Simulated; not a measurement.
# Charge state 0 of I_F in LiF (Fm-3m)

Wanted: the geometry of I_F at charge 0 in LiF (Fm-3m), and the states that it brings. We take a cell of 54 host atoms with 1 F taken out and 1 I put in.

Method: plane-wave PAW DFT, PBEsol and HSE06; relaxation and single points of a defect supercell.

Most raw output is cut from this account.

### Step 1. Starting point

The cell holds 54 atoms: 27 Li, 26 F and 1 I. Its edges and angles: a = 8.499 Å, b = 8.499 Å, c = 8.499 Å, α = 60.0°, β = 60.0°, γ = 60.0°. It derives from LiF (space group Fm-3m). Nearest the centre at fractional (0.500, 0.500, 0.500): I28 at 0.00 Å, Li29 at 2.00 Å, Li35 at 2.00 Å, Li51 at 2.00 Å, Li47 at 2.00 Å, Li45 at 2.00 Å, Li33 at 2.00 Å, F12 at 2.83 Å.

Coordinates:

```xyz
54
Lattice="0.0000 6.0099 6.0099 6.0099 0.0000 6.0099 6.0099 6.0099 0.0000" Properties=species:S:1:pos:R:3 pbc="T T T"
Li    0.0000    0.0000    0.0000
F     2.0033    2.0033    2.0033
Li    2.0033    2.0033    0.0000
F     4.0066    4.0066    2.0033
Li    4.0066    4.0066    0.0000
F     6.0099    6.0099    2.0033
Li    2.0033    0.0000    2.0033
F     4.0066    2.0033    4.0066
Li    4.0066    2.0033    2.0033
F     6.0099    4.0066    4.0066
Li    6.0099    4.0066    2.0033
F     8.0132    6.0099    4.0066
Li    4.0066    0.0000    4.0066
F     6.0099    2.0033    6.0099
Li    6.0099    2.0033    4.0066
F     8.0132    4.0066    6.0099
Li    8.0132    4.0066    4.0066
F    10.0165    6.0099    6.0099
Li    0.0000    2.0033    2.0033
F     2.0033    4.0066    4.0066
Li    2.0033    4.0066    2.0033
F     4.0066    6.0099    4.0066
Li    4.0066    6.0099    2.0033
F     6.0099    8.0132    4.0066
Li    2.0033    2.0033    4.0066
F     4.0066    4.0066    6.0099
Li    4.0066    4.0066    4.0066
I     6.0099    6.0099    6.0099
Li    6.0099    6.0099    4.0066
F     8.0132    8.0132    6.0099
Li    4.0066    2.0033    6.0099
F     6.0099    4.0066    8.0132
Li    6.0099    4.0066    6.0099
F     8.0132    6.0099    8.0132
Li    8.0132    6.0099    6.0099
F    10.0165    8.0132    8.0132
Li    0.0000    4.0066    4.0066
F     2.0033    6.0099    6.0099
Li    2.0033    6.0099    4.0066
F     4.0066    8.0132    6.0099
Li    4.0066    8.0132    4.0066
F     6.0099   10.0165    6.0099
Li    2.0033    4.0066    6.0099
F     4.0066    6.0099    8.0132
Li    4.0066    6.0099    6.0099
F     6.0099    8.0132    8.0132
Li    6.0099    8.0132    6.0099
F     8.0132   10.0165    8.0132
Li    4.0066    4.0066    8.0132
F     6.0099    6.0099   10.0165
Li    6.0099    6.0099    8.0132
F     8.0132    8.0132   10.0165
Li    8.0132    8.0132    8.0132
F    10.0165   10.0165   10.0165
```

Known beforehand: the electronic dielectric constant, 2.09, and the static one, 9.46, from a response run on this crystal (DFPT, PBEsol) at that run's own cell.

The cell's shortest repeat is 8.5 Å.

### Step 2. Geometry, PBEsol

Each atom starts 0.05 Å or so off its site in a random direction: a symmetric start keeps its symmetry, and would miss off-centre moves and Jahn–Teller distortions. Forces are taken at one point at (¼, ¼, ¼).

q0.relax/input.yaml

```yaml
crystal:
  lattice:
    - [0.0, 2.00329385, 2.00329385]
    - [2.00329385, 0.0, 2.00329385]
    - [2.00329385, 2.00329385, 0.0]
  atoms:
    - { symbol: Li, position: [0.0, 0.0, 0.0] }
    - { symbol: F, position: [0.5, 0.5, 0.5] }
  supercell: [3, 3, 3]
  defects: [{ substitution: { at: 27, symbol: I } }]
basis:
  ecutwfc: 420
  xc_grid: 2
hamiltonian:
  xc: pbesol
  pseudopotentials: { kind: paw, paw: { folder: soft_1 }, xc_functional: pbe }
kpoints:
  mp_grid: { grid: [1, 1, 1], shift: [0.25, 0.25, 0.25] }
scf:
  occupations: { method: fixed }
  max_iter: 60
output:
  forces: true
  charged_corrections:
    epsilon: 2.09
    static_epsilon: 9.46
    defect_position: [0.5, 0.5, 0.5]
relax:
  f_tol: 0.02
  max_steps: 60
  random_displacement: { amplitude: 0.05, seed: 5048 }
checkpoint:
  write: "../q0.relax.run"
  compress: false
  write_wavefunctions: true
  write_every: 100000
```

The run is started by

```
$ dft run input.yaml --threads 4 --pin off --max-ram 14131MiB --backend cpu --events-out ev --progress --plain --runs-dir out
```

Elapsed: 21 s, on 4 threads of Arm Neoverse V1, shared host; peak memory 0.82 GiB; 76 s of CPU time.

The steps of the relaxation:

| step | energy less that of the first step (eV) | largest force component (eV/Å) |
| --- | --- | --- |
| 1 | 0.0000 | 7.1104 |
| 2 | -4.6103 | 2.9706 |
| 3 | -6.2615 | 0.1556 |
| 4 | -6.3021 | 0.0184 |
| 5 | -6.3021 | 0.0185 |

The atoms that moved most (Å, from the sites as typed, ahead of the random displacement, the mean shift of all atoms taken out):

```
atom      dx      dy      dz  length
Li33  -0.094  -0.348  -0.117   0.379
Li51   0.099  -0.094   0.351   0.376
Li35   0.345  -0.070  -0.095   0.365
Li45  -0.344   0.090   0.071   0.362
Li29  -0.087   0.090  -0.338   0.360
Li47   0.076   0.340   0.072   0.355
 F32   0.003  -0.064   0.110   0.127
 F34   0.068  -0.010   0.104   0.124
```

The largest force component ends at 0.0185 eV/Å, within the tolerance of 0.02 eV/Å. The energy fell by 6.30 eV, counted from the randomly displaced start.

Neighbours of I28 at the end:

```csv
atom,distance (Å)
Li51,2.348
Li33,2.349
Li35,2.350
Li45,2.351
Li47,2.353
Li29,2.354
F16,2.944
F32,2.944
F44,2.944
F46,2.946
F34,2.947
F26,2.947
F30,2.950
F22,2.952
F10,2.953
F12,2.953
```

### Step 3. Geometry, HSE06

A change of functional changes the forces, most of all where a carrier localises, so the structure is relaxed again under HSE06.

The sampling is now the zone centre alone.

q0.hrelax/input.yaml

```yaml
crystal:
  checkpoint: "../q0.relax.run"
  host: checkpoint
basis:
  ecutwfc: 420
  xc_grid: 2
hamiltonian:
  xc: hse06
  pseudopotentials: { kind: paw, paw: { folder: soft_1 } }
kpoints:
  mp_grid: { grid: [1, 1, 1] }
scf:
  occupations: { method: fixed }
  max_iter: 60
output:
  forces: true
  charged_corrections:
    epsilon: 2.09
    static_epsilon: 9.46
    defect_position: [0.5, 0.5, 0.5]
relax:
  f_tol: 0.03
  max_steps: 40
  escape_saddle: false
checkpoint:
  read: "../q0.relax.run"
  write: "../q0.hrelax.run"
  compress: false
  write_wavefunctions: true
  write_every: 100000
```

Run time: 2 min. Hardware: 4 threads; peak memory 0.98 GiB.

The steps of the relaxation:

```csv
step,energy less that of the first step (eV),largest force component (eV/Å)
1,0.0000,0.0626
2,-0.0025,0.0368
3,-0.0186,0.0713
4,-0.0206,0.0090
5,-0.0206,0.0090
```

The atoms that moved most (Å):

| atom | dx | dy | dz | length |
| --- | --- | --- | --- | --- |
| Li45 | -0.002 | 0.071 | 0.083 | 0.109 |
| Li47 | 0.075 | 0.004 | 0.077 | 0.108 |
| Li35 | 0.001 | -0.085 | -0.064 | 0.107 |
| Li29 | -0.067 | 0.065 | -0.005 | 0.094 |
| Li51 | 0.064 | -0.065 | -0.002 | 0.091 |
| Li33 | -0.069 | -0.001 | -0.049 | 0.085 |
| F22 | 0.008 | 0.009 | -0.027 | 0.030 |
| F30 | -0.010 | 0.027 | 0.004 | 0.029 |

The largest force component ends at 0.0090 eV/Å, within the tolerance of 0.03 eV/Å. The energy fell by 0.02 eV.

Neighbours of I28 at the end:

```csv
atom,distance (Å)
Li51,2.359
Li33,2.359
Li35,2.360
Li45,2.360
Li47,2.361
Li29,2.361
F32,2.957
F44,2.958
F16,2.959
F26,2.959
F46,2.961
F30,2.961
F34,2.961
F12,2.962
F22,2.962
F10,2.962
```

### Step 4. Levels and charges at this geometry

This run also reports how far each state near the gap is spread.

q0.hyb/input.yaml

```yaml
crystal:
  checkpoint: "../q0.hrelax.run"
  host: checkpoint
basis:
  ecutwfc: 420
  xc_grid: 2
hamiltonian:
  xc: hse06
  pseudopotentials: { kind: paw, paw: { folder: soft_1 } }
kpoints:
  mp_grid: { grid: [1, 1, 1] }
scf:
  occupations: { method: fermi_dirac, width: 0.01 }
  max_iter: 60
output:
  forces: true
  charged_corrections:
    epsilon: 2.09
    static_epsilon: 9.46
    defect_position: [0.5, 0.5, 0.5]
  eigenvalues: true
  eigenstates: { localisation: true }
  populations: true
checkpoint:
  read: "../q0.hrelax.run"
  write: "../q0.hyb.run"
  compress: false
  write_wavefunctions: false
  write_every: 100000
```

Run time: 26 s. Hardware: 4 threads; peak memory 0.99 GiB.

States next to the filling edge at the first k-point, on the run's own zero (eigenstates.tsv). The participation number counts the atoms that a state is spread over, of 54; bands count from 0.

| spin | band | energy (eV) | occupation | participation | largest share on | share |
| --- | --- | --- | --- | --- | --- | --- |
| both | 134 | 0.111 | 2.00 | 16.2 | F44 | 0.09 |
| both | 135 | 0.111 | 2.00 | 16.3 | F54 | 0.10 |
| both | 136 | 0.121 | 2.00 | 20.7 | F16 | 0.07 |
| both | 137 | 3.574 | 2.00 | 3.4 | I28 | 0.52 |
| both | 138 | 3.575 | 2.00 | 3.4 | I28 | 0.52 |
| both | 139 | 3.585 | 2.00 | 3.4 | I28 | 0.53 |
| both | 140 | 11.958 | 0.00 | 52.2 | F14 | 0.02 |
| both | 141 | 12.791 | 0.00 | 31.0 | I28 | 0.08 |
| both | 142 | 12.791 | 0.00 | 31.0 | I28 | 0.08 |
| both | 143 | 12.873 | 0.00 | 35.6 | I28 | 0.08 |
| both | 144 | 13.355 | 0.00 | 40.6 | F38 | 0.05 |

Under HSE06 at the zone centre alone, the highest filled state is spread over 3 of 54 atoms, and the lowest empty one, 8.37 eV above it, is spread over 52 of 54 atoms.

Löwdin populations of the atoms near the centre, and their excess over far atoms of the same element, which can also hold differences between inequivalent host sites (the log counts sites from 0):

```
atom  distance from the centre (Å)  electrons  excess
 I28                          0.01     17.443       -
Li47                          2.35      2.239   0.031
Li29                          2.36      2.239   0.031
Li45                          2.36      2.239   0.031
Li35                          2.36      2.239   0.031
Li51                          2.36      2.239   0.031
Li33                          2.37      2.239   0.031
 F24                          2.95      7.749   0.006
```

### Step 5. Single point

The energy is taken again at one point at (¼, ¼, ¼), on the same structure.

The sampling is now one point at (¼, ¼, ¼).

q0.hybq/input.yaml, as its differences from q0.hyb/input.yaml of step 4:

```diff
@@ -10,3 +10,3 @@
 kpoints:
-  mp_grid: { grid: [1, 1, 1] }
+  mp_grid: { grid: [1, 1, 1], shift: [0.25, 0.25, 0.25] }
 scf:
@@ -21,7 +21,5 @@
   eigenvalues: true
-  eigenstates: { localisation: true }
-  populations: true
 checkpoint:
   read: "../q0.hrelax.run"
-  write: "../q0.hyb.run"
+  write: "../q0.hybq.run"
   compress: false
```

Wall time 67 s (4 threads); peak memory 1.2 GiB.

Under HSE06 at one point at (¼, ¼, ¼) the largest force component on this structure is 0.02 eV/Å. Filled and empty levels lie 8.62 eV apart.

From the caveats of place-levels on the HSE06 run of this state at one point at (¼, ¼, ¼), each cut to its opening words:

- charge 0: its alignment with the host at atomic sites is doubtful: the cell is too small to show whether the defect's potential has decayed: take a larger one

### Step 6. Outcome

| Item | Value |
| --- | --- |
| charge | 0 |
| total moment | none, the run has no spin polarisation |
| energy gained in the first finished relaxation of this state as set up | 6.30 eV, from the randomly displaced start |
| largest displacement from the ideal sites (HSE06) | 0.42 Å, counted against the far atoms |
| neighbours of I28 (HSE06) | Li 2.36, Li 2.36, Li 2.36, Li 2.36, Li 2.36, Li 2.36 Å |
| move of I28 off its site | 0.01 Å |
| highest filled state at the first k-point | spread over 3 of 54 atoms |
| lowest empty state at the first k-point | 8.37 eV above it, spread over 52 of 54 atoms |

**Reading.** At charge 0 the cell relaxes by 6.30 eV from its start (a figure that depends in part on that start) in its first finished relaxation; after the last one (HSE06) atoms stand up to 0.42 Å from the ideal sites; at the first k-point the highest filled state is spread over 3 of 54 atoms and the lowest empty one lies 8.37 eV above it. place-levels (HSE06) holds charge 0 at 0 μB, and puts (+1/0) at 3.44 eV and (0/−1) at 11.63 eV (with band filling) above the valence top, with a gap of 11.55 eV. The energy fell by 6.302 eV from the randomly displaced start; against the sites as typed, Li33 ends farthest off, by 0.38 Å, once the mean shift is taken out. Under HSE06, first to last step the energy falls by 0.021 eV; the largest move, 0.11 Å, is that of Li45 and 1 other atom alike. What this leaves open: one k-point off the zone centre stands for the whole zone; the images are only 8.5 Å apart; spin–orbit coupling, which can matter with heavy atoms, is left out.

[Logs are printed without paths, hosts, clocks, repeated set-up lines and the standing remarks that a program may print on its own settings, such as how far it seeks lower states.]

[Hosts, paths, dates, database ids (printed as entryN), source tags and the programs' standing remarks are cut or masked in the printed files.]

[A defect's name tells the site on which it was built; relaxed atoms can leave that site.]

[For some hosts the program warned that the k-mesh of the response run may be too coarse for force constants and the static dielectric constant; such warnings are not shown here.]
